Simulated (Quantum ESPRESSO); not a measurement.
Consider Pb (Lead), space group Fm-3m.

```xyz
1
Lattice="0.0000 2.5247 2.5247 2.5247 0.0000 2.5247 2.5247 2.5247 0.0000" Properties=species:S:1:pos:R:3 pbc="T T T"
Pb    0.0000    0.0000    0.0000
```

Computed with Quantum ESPRESSO 7.5: DFT PBE, scalar-relativistic, plane waves, PseudoDojo norm-conserving pseudopotentials. Run with cutoff 62 Ry, 12×12×12 k-mesh, Marzari-Vanderbilt occupations, smearing width 0.02 Ry, 4×4×4 q-mesh, acoustic sum rule “crystal”, DOS mesh 15×15×15.

Gaussian broadening 0.02 Ry.

**Question.** What does the calculation give for the alpha^2 F against phonon energy?

λ = 2∫α²F(ω)/ω dω weights soft modes most: the lower half of the spectrum holds 7 % of the area but 13 % of λ. The coupling constant from the curve is λ = 1.2; modes below 5.52 meV give half. Distinct peaks of the alpha^2 F stand at 4.78 and 7.01 meV; the one at 7.01 meV is strongest.

The alpha^2 F has structure finer than the step of the table below, so its rows give means over 0.25 meV, whole bins alone (the curve runs from 0.019 to 7.64 meV). Peaks (meV: height): 4.780: 1.35, 7.011: 2.75.

Gaussian broadening 0.02 Ry. Table of alpha^2 F by phonon energy; means over each step:

| phonon energy (meV) | alpha^2 F |
| --- | --- |
| 0.25 | 4.6e-5 |
| 0.50 | 3.0e-4 |
| 0.75 | 0.00106 |
| 1.00 | 0.00475 |
| 1.25 | 0.00922 |
| 1.50 | 0.0149 |
| 1.75 | 0.0263 |
| 2.00 | 0.0386 |
| 2.25 | 0.0502 |
| 2.50 | 0.0714 |
| 2.75 | 0.0924 |
| 3.00 | 0.116 |
| 3.25 | 0.154 |
| 3.50 | 0.188 |
| 3.75 | 0.242 |
| 4.00 | 0.312 |
| 4.25 | 0.428 |
| 4.50 | 0.618 |
| 4.75 | 1.14 |
| 5.00 | 0.777 |
| 5.25 | 0.561 |
| 5.50 | 0.467 |
| 5.75 | 0.546 |
| 6.00 | 0.723 |
| 6.25 | 0.601 |
| 6.50 | 0.574 |
| 6.75 | 1.09 |
| 7.00 | 2.40 |
| 7.25 | 1.60 |
| 7.50 | 0.319 |

Measured cost of this study's runs, whether or not they are used above (PBE, Pb, 1 atom, k-mesh 12×12×12, cutoff 62 Ry, q-mesh 4×4×4), on shared hosts:

| program | run | hardware | wall time |
| --- | --- | --- | --- |
| Quantum ESPRESSO's ph.x | phonons by linear response | 4 MPI ranks of Arm Neoverse V2 | 35 min |
| Quantum ESPRESSO's matdyn.x | phonon density of states, Eliashberg function | 1 thread of Arm Neoverse V2 | 4.4 s |

Each time is that of one step. Some steps read the files of earlier runs, which need not all be listed here.

[Host names and launcher messages were left out of these logs when they were recorded.]

[Logs are printed without paths, hosts, clocks, repeated set-up lines and the standing remarks that a program may print on its own settings, such as how far it seeks lower states.]

[Hosts, paths, dates, database ids (printed as entryN), source tags and the programs' standing remarks are cut or masked in the printed files.]
